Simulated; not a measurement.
## SnTe (Fm-3m): free strain along [001] against strain, fitted and tested on a withheld row

The database entry behind the starting cell differs from later determinations by our own check (about 0.3 % short), so it need not match the best structure at ambient conditions.

System: SnTe (Fm-3m), 1 Sn and 1 Te in the cell. From the study “SnTe (Fm-3m): modes against biaxial strain in the (001) plane”.

Method: DFT LDA, scalar-relativistic, plane waves, PAW; PAW set soft_1. Settings shared by all rows: cutoff 420 eV, Gaussian occupations, smearing width 0.01 eV. At strain (%) -4 the gap on the mesh is under 0.05 eV, where mesh and smearing no longer suit, so this member is left out. Spin-orbit coupling is left out, which can matter for the heavy elements here. The PAW files were made for PBE; the program adapts parts of them to the functional of the run, but their partial waves stay those of PBE, an approximation that was not tested in this session. Only the zone centre was solved, so an instability at another wavevector cannot show here.

Stress is positive in compression; energies are extrapolated to zero smearing, and E0 is that at rest; imaginary frequencies occur in the series; members with a gap under 0.05 eV are left out; the edges not held and the atoms are relaxed in each cell.

The table, with one value held back:

| strain (%) | free strain along [001] (%) |
| --- | --- |
| -3 | 0.1169 |
| -2 | 0.0784 |
| -1 | 0.0394 |
| 0 | 0.0000 |
| 1 | -0.0405 |
| 2 | ? |
| 3 | -0.1307 |
| 4 | -0.1831 |

**Question.** Choose a law, fit it, and give the withheld free strain along [001] (strain = 2 %).

**Law.** A free edge answers a strain in proportion at first, so a cubic holds the ratio and its change. In symbols, y = c0 + c1 x + c2 x² + c3 x³, both in %, with free strain along [001] in %.

**Fit.** Least squares on 7 rows gives c0 = 2.8781e-4, c1 = -0.039753, c2 = -8.0447e-4 and c3 = -1.7732e-4.

| strain (%) | computed | fit | computed − fit |
| --- | --- | --- | --- |
| -3 | 0.1169 | 0.11709 | -0.00019 |
| -2 | 0.0784 | 0.07799 | 0.00041 |
| -1 | 0.0394 | 0.03941 | -0.00001 |
| 0 | 0.0000 | 0.00029 | -0.00029 |
| 1 | -0.0405 | -0.04045 | -0.00005 |
| 3 | -0.1307 | -0.13100 | 0.00030 |
| 4 | -0.1831 | -0.18294 | -0.00016 |

At zero strain the ratio is −c1 = 0.0398, which for a (001) plane of a cubic crystal is 2 C12/C11.

**Prediction.** At strain = 2 % the law predicts -0.08385 %. The computed value is -0.0835 %, 0.00035 above the prediction (0.4 % of it). The row lies between fitted rows, so this is an interpolation. The miss is 1.5 times the rms residual of the fit, 0.00024.

Wall times in the study that this comes from, which may hold more runs than are used here (LDA, SnTe, 2 atoms, cutoff 420 eV), all on 4 threads of Arm Neoverse V1, shared host:

| run | k-mesh | runs | wall time |
| --- | --- | --- | --- |
| cell relaxation | 10×10×10 | 1 | 4.1 s |
| cell relaxation | 12×12×12 | 8 | 5.9 to 13 s each |
| DFPT phonons | 12×12×12 | 8 | 14 to 40 s each |

[Hosts, paths, dates, database ids (printed as entryN), source tags and the programs' standing remarks are cut or masked in the printed files.]
